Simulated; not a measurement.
# V_O (site 2) in B2O3 (Cmc2_1), charge 0, part 2 of 2

One charge state (0) of a vacancy in B2O3 (Cmc2_1), run in a cell of 80 host atoms with 1 O taken out.

Plane-wave PAW DFT, PBEsol; relaxation and single points of a defect supercell.

So far: Starting point; Relaxing the atoms, PBEsol.

## 3. Levels and charges at this geometry

Level of this step: plane-wave PAW DFT, PBEsol; single point of a neutral defect supercell on the structure relaxed with PBEsol.

This run also reports how far each state near the gap is spread.

q0.point/input.yaml

```yaml
crystal:
  checkpoint: "../q0.relax.run"
  host: checkpoint
basis:
  ecutwfc: 420
  xc_grid: 2
hamiltonian:
  xc: pbesol
kpoints:
  mp_grid: { grid: [1, 1, 1], shift: [0.25, 0.25, 0.25] }
scf:
  occupations: { method: fixed }
  max_iter: 80
output:
  forces: true
  eigenvalues: true
  charged_corrections:
    epsilon: [3.12, 2.97, 3.02]
    static_epsilon: [6.32, 6.24, 6.26]
    defect_position: [0.539439, 0.669738, 0.459207]
  eigenstates: { localisation: true }
  populations: true
  band_densities: [{ bands: [v1, v1] }, { bands: [c1, c1] }]
  write_density: true
  write_potential: true
  volumetric_format: npy
checkpoint:
  read: "../q0.relax.run"
  write: "../q0.point.run"
  compress: false
  write_wavefunctions: false
  write_every: 100000
```

Launch:

```bash
$ dft run input.yaml --threads 2 --pin off --max-ram 3768MiB --backend cpu --events-out ev --progress --plain --runs-dir out
```

Numbers of over 12 decimals in the logs are rounded to 6 here.

The program printed:

```text
[...]
crystal.checkpoint: the structure is that of <dir>, a `relax` run, at its step 11: its result, under pbesol at a charge of 0 e; 79 atoms read, 0 with a starting moment; crystal.structure_sha256 for this input is
[...]
Crystal: 79 atoms, lattice volume = 598.497 Å³
Basis set: ecut = 420 eV, 11727 PW (Γ), exchange–correlation on 128×128×120 points (8 copies of the dense FFT grid, shifted against one another)
Bands: 268, of which v1, the nominal top of the filled ones, is band 189 counted from 1 (188 counted from 0)
Symmetry: 1 space group operations
[...]
k-points: 1
[...]
SCF iter   1: F=—  HF=-31314.298708 eV  |F-HF|=—  |Δ(HF+E_count)|=         —  Δρ=2.95e-6  dr2=3.95e-8  ethr=3.30e-11  ⟨swp⟩=3.0  Hψ=635  notcnv=0
[...]
SCF iter   2: F=-31314.298708 eV  HF=-31314.298708 eV  |F-HF|=3.56e-9  |Δ(HF+E_count)|=   5.33e-9  Δρ=1.75e-6  dr2=1.63e-8  ethr=1.04e-11  ⟨swp⟩=7.0  Hψ=1197  notcnv=0
SCF 1 converged in 2 iterations: F = -31314.298708 eV  dr2 = 1.63e-8
[...]
SCF converged after 2 iterations
Free energy (F): -31314.298708 eV
[...]
Internal energy: -31314.298708 eV  (E = F + TS)
E sigma→0 (E₀):  -31314.298708 eV
Fermi energy:    6.937515 eV
[...]
--- Forces (eV/Å), atoms counted from 1 ---
  atom   1  B      0.00031741    -0.00330573    -0.00082041
  atom   2  B     -0.00164308     0.00044008     0.00034481
  [... 22 atoms left out ...]
  atom  25  O     -0.00453754     0.00346597     0.00364084
  [... 3 atoms left out ...]
  atom  29  O      0.00212593    -0.00131475     0.00472098
  [... 2 atoms left out ...]
  atom  32  B      0.00032543    -0.00641412    -0.00623339
  [... 16 atoms left out ...]
  atom  49  O      0.00107403    -0.00043854     0.00208037
  [... 6 atoms left out ...]
  atom  56  O      0.00030027     0.00871593    -0.00315387
  [... 4 atoms left out ...]
  atom  61  B      0.00138446    -0.00700209     0.00474763
  [... 7 atoms left out ...]
  atom  69  O     -0.00113711     0.00282944    -0.00399748
  [... 2 atoms left out ...]
  atom  72  B     -0.00042081    -0.00808440    -0.00289271
  [... 2 atoms left out ...]
  atom  75  O     -0.00235311    -0.00077287     0.00039635
  [... 3 atoms left out ...]
  atom  79  O      0.00355740    -0.00172720    -0.00062860
  max |Σ_I F_I| component: 4.75e-5 eV/Å
--- Band table (eV) ---
[...]
--- Löwdin populations: 79 sites ---
  site symbol       q [e]
     0      B      2.4071
     1      B      2.4072
  [... 22 atoms left out ...]
    24      O      6.3801
  [... 3 atoms left out ...]
    28      O      6.2911
  [... 2 atoms left out ...]
    31      B      2.5491
  [... 16 atoms left out ...]
    48      O      6.2961
  [... 6 atoms left out ...]
    55      O      6.3746
  [... 4 atoms left out ...]
    60      B      2.5908
  [... 7 atoms left out ...]
    68      O      6.2944
  [... 2 atoms left out ...]
    71      B      2.5595
  [... 2 atoms left out ...]
    74      O      6.3841
  [... 3 atoms left out ...]
    78      O      6.2950
  spilling = 0.007276 (of n_electrons = 378.000000)
--- Band densities, each state counted as filled ---
  window                                       electrons  max residual (eV)  cut levels
  bands: [v1, v1]                               2.000000             3.1e-9           0
  bands: [c1, c1]                               2.000000             1.6e-5           0
```

Wall time 13 s (2 threads of Arm Neoverse V2, shared host); peak memory 1 GiB.

States next to the filling edge at the first k-point, on the run's own zero (eigenstates.tsv). The participation number counts the atoms that a state is spread over, of 79; bands count from 0.

```csv
spin,band,energy (eV),occupation,participation,largest share on,share
both,183,5.441,2.00,33.9,O35,0.06
both,184,5.458,2.00,28.2,O46,0.08
both,185,5.481,2.00,30.7,O6,0.07
both,186,5.496,2.00,28.7,O66,0.08
both,187,5.583,2.00,39.0,O66,0.05
both,188,6.938,2.00,10.0,B61,0.17
both,189,11.930,0.00,5.6,B32,0.36
both,190,12.178,0.00,6.1,B61,0.30
both,191,14.261,0.00,38.3,B72,0.08
both,192,14.538,0.00,70.4,O67,0.02
both,193,14.583,0.00,61.3,B71,0.03
```

Under PBEsol at one point at (¼, ¼, ¼), the highest filled state is spread over 10 of 79 atoms, and the lowest empty one, 4.99 eV above it, is spread over 6 of 79 atoms.

Valence electrons by atom (Löwdin), nearest atoms first, with the excess over far atoms of the same element, which can also hold differences between inequivalent host sites (the log counts sites from 0):

```csv
atom,distance from the centre (Å),electrons,excess
B61,1.37,2.591,0.184
B72,1.43,2.560,0.152
B32,1.45,2.549,0.142
O25,2.29,6.380,0.047
O56,2.32,6.375,0.041
O75,2.33,6.384,0.051
O79,2.35,6.295,-0.039
O29,2.36,6.291,-0.042
```

Smooth density of the highest filled band in the ac plane at fractional y = 0.670, through the centre, with atoms of B and O within 0.45 Å of it.

Ten steps, logarithmic in the rise over the least value, from '_' (0.00 Å⁻³) to '@' (0.28 Å⁻³), each cell a mean:
```
________________________..::..____________________
__________________________....____________________
__________________________________________________
__________________________________________________
________________..________....____________________
________________________..::::....________________
__________________________........________________
________________________......____________________
____________________..::==++++==::..______________
____________________::==**####**++::______________
__________________..--++##%%%%%%**--______________
..__________________--++##@@@@%%**--______________
______________....__::**%%@@@@%%**--______________
____________..::====::++@@@@@@##++--______________
____________..==**##++--##@@%%**==::______________
______________::**##++--==++++--..________..______
______________::++**--::====::____________________
____________..--++**==__::--::..__________________
____________..::----::____..______________________
______________........____________________________
__________________________________________________
________________________..::______________________
```
Columns run along a (9.1 Å), rows up along c (8.3 Å). Atoms in or near the plane, at fractional coordinates: B at (0.01, 0.28), O at (0.38, 0.27), O at (0.04, 0.46), B at (0.00, 0.78), O at (0.38, 0.75), O at (0.04, 0.96), B at (0.51, 0.30), O at (0.88, 0.25), B at (0.50, 0.78), O at (0.88, 0.75), O at (0.54, 0.96).

Smooth density of the lowest empty band in the ac plane at fractional y = 0.670, through the centre, with atoms of B and O within 0.45 Å of it.

Ten steps, logarithmic in the rise over the least value, from '0' (0.000 Å⁻³) to '9' (0.074 Å⁻³), each cell a mean:
```
0000000000001120000000000
0000000000001110000000000
0000000000011000000000000
0000000000012100000000000
0000000000023200000000000
0000000000023101100000000
0000000000000122211000000
0000000001123454431000000
0000000001235676532000000
0000000001346777531000000
0110000001235676520000000
2210000000012444200000000
1000000000036664310000000
0000000011158997420000000
0000000013248997420000000
0000001343467665210000000
0000013565367621000011000
0000012454135421000001000
0000012332012210010000000
0000001110000001111000000
0000000000000001110000000
0000000000000000000000000
```
Columns run along a (9.1 Å), rows up along c (8.3 Å). Atoms in or near the plane, at fractional coordinates: B at (0.01, 0.28), O at (0.38, 0.27), O at (0.04, 0.46), B at (0.00, 0.78), O at (0.38, 0.75), O at (0.04, 0.96), B at (0.51, 0.30), O at (0.88, 0.25), B at (0.50, 0.78), O at (0.88, 0.75), O at (0.54, 0.96).

Electrostatic potential energy in the ac plane at fractional y = 0.670, through the centre, with atoms of B and O within 0.45 Å of it. With pseudopotentials it is smooth inside the atoms' cores, unlike the true potential.

Ten even steps from '_' (-43 eV) to '@' (14 eV), each cell a mean:
```
____::%%@@@@@@@@@@@@@@%%::____++@@@@@@@@@@@@@@@@**
::..==%%@@@@@@@@@@@@@@%%==..::##@@@@@@@@@@@@@@@@##
++++%%@@@@@@@@@@@@@@@@%%**++**%%@@@@@@@@@@@@@@%%##
..==##@@@@@@@@@@%%%%##==..::**%%@@@@@@@@@@%%%%**::
__::##@@@@@@@@%%==--++::____++%%@@@@@@@@**--====__
..==%%@@@@@@@@##--::++==..::**%%@@@@@@@@++::--++::
**##%%@@@@@@@@@@****####**##%%@@@@@@@@@@##++**%%##
%%%%@@@@@@@@@@@@@@@@@@@@%%%%@@@@@@@@@@@@@@@@@@@@@@
@@@@@@@@@@@@@@@@@@@@@@@@@@@@@@@@@@@@@@@@@@@@@@@@@@
%%##%%@@@@@@@@@@@@@@@@@@@@@@@@@@@@@@@@@@@@@@@@@@@@
--::++%%@@@@@@@@@@@@@@@@@@@@@@@@@@@@@@@@@@@@@@@@%%
____::%%@@@@@@@@@@@@@@@@@@@@@@@@@@@@@@@@@@@@@@@@**
::..==%%@@@@@@@@@@@@@@@@@@@@@@@@@@@@@@@@@@@@@@@@##
++++%%@@@@@@@@@@@@@@@@##++++%%@@@@@@@@@@@@@@@@%%##
..==##@@@@@@@@@@##++**==____++%%@@@@@@@@@@%%%%**::
__..##@@@@@@@@%%--::==--____==%%@@@@@@@@**--====__
..==##@@@@@@@@%%==--++**----**%%@@@@@@@@++::--++::
**##%%@@@@@@@@@@%%##%%%%####%%@@@@@@@@@@%%++**%%##
%%%%@@@@@@@@@@@@@@@@@@@@@@@@@@@@@@@@@@@@@@@@@@@@@@
@@@@@@@@@@@@@@@@@@@@@@@@@@@@@@@@@@@@@@@@@@@@@@@@@@
%%##%%@@@@@@@@@@@@@@@@@@@@%%%%%%@@@@@@@@@@@@@@@@@@
--::++%%@@@@@@@@@@@@@@@@++::--##@@@@@@@@@@@@@@@@%%
```
Columns run along a (9.1 Å; values clipped at the 3rd and 97th percentile), rows up along c (8.3 Å). Atoms in or near the plane, at fractional coordinates: B at (0.01, 0.28), O at (0.38, 0.27), O at (0.04, 0.46), B at (0.00, 0.78), O at (0.38, 0.75), O at (0.04, 0.96), B at (0.51, 0.30), O at (0.88, 0.25), B at (0.50, 0.78), O at (0.88, 0.75), O at (0.54, 0.96).

## 4. Summary of results

| Item | Value |
| --- | --- |
| charge | 0 |
| total moment | none, the run has no spin polarisation |
| energy gained in the first finished relaxation of this state as set up | 2.72 eV, from the randomly displaced start |
| largest displacement from the ideal sites | 0.17 Å |
| atoms nearest to the centre | B 1.37, B 1.43, B 1.45, O 2.29, O 2.32, O 2.33, O 2.35, O 2.36, O 2.36, O 2.37, O 2.39 Å |
| highest filled state at the first k-point | spread over 10 of 79 atoms |
| lowest empty state at the first k-point | 4.99 eV above it, spread over 6 of 79 atoms |

**Reading.** At charge 0 the cell relaxes by 2.72 eV from its start (a figure that depends in part on that start) in its first finished relaxation; after the last one (PBEsol) atoms stand up to 0.17 Å from the ideal sites; at the first k-point the highest filled state is spread over 10 of 79 atoms and the lowest empty one lies 4.99 eV above it. place-levels (PBEsol) holds charge 0 at 0 μB, and puts (+1/0) at 2.02 eV (no change of the lowest state) and (0/−1) at 5.38 eV above the valence top, with a gap of 8.41 eV. The energy fell by 2.725 eV from the randomly displaced start; against the sites as typed, O25 ends farthest off, by 0.17 Å, once the mean shift is taken out. Keep in mind: one k-point off the zone centre stands for the whole zone; the images are only 8.3 Å apart; PBEsol makes the gap too small and tends to spread out bound carriers.

[Logs are printed without paths, hosts, clocks, repeated set-up lines and the standing remarks that a program may print on its own settings, such as how far it seeks lower states.]

[Hosts, paths, dates, database ids (printed as entryN), source tags and the programs' standing remarks are cut or masked in the printed files.]

[A defect's name tells the site on which it was built; relaxed atoms can leave that site.]

[For some hosts the program warned that the k-mesh of the response run may be too coarse for force constants and the static dielectric constant; such warnings are not shown here.]
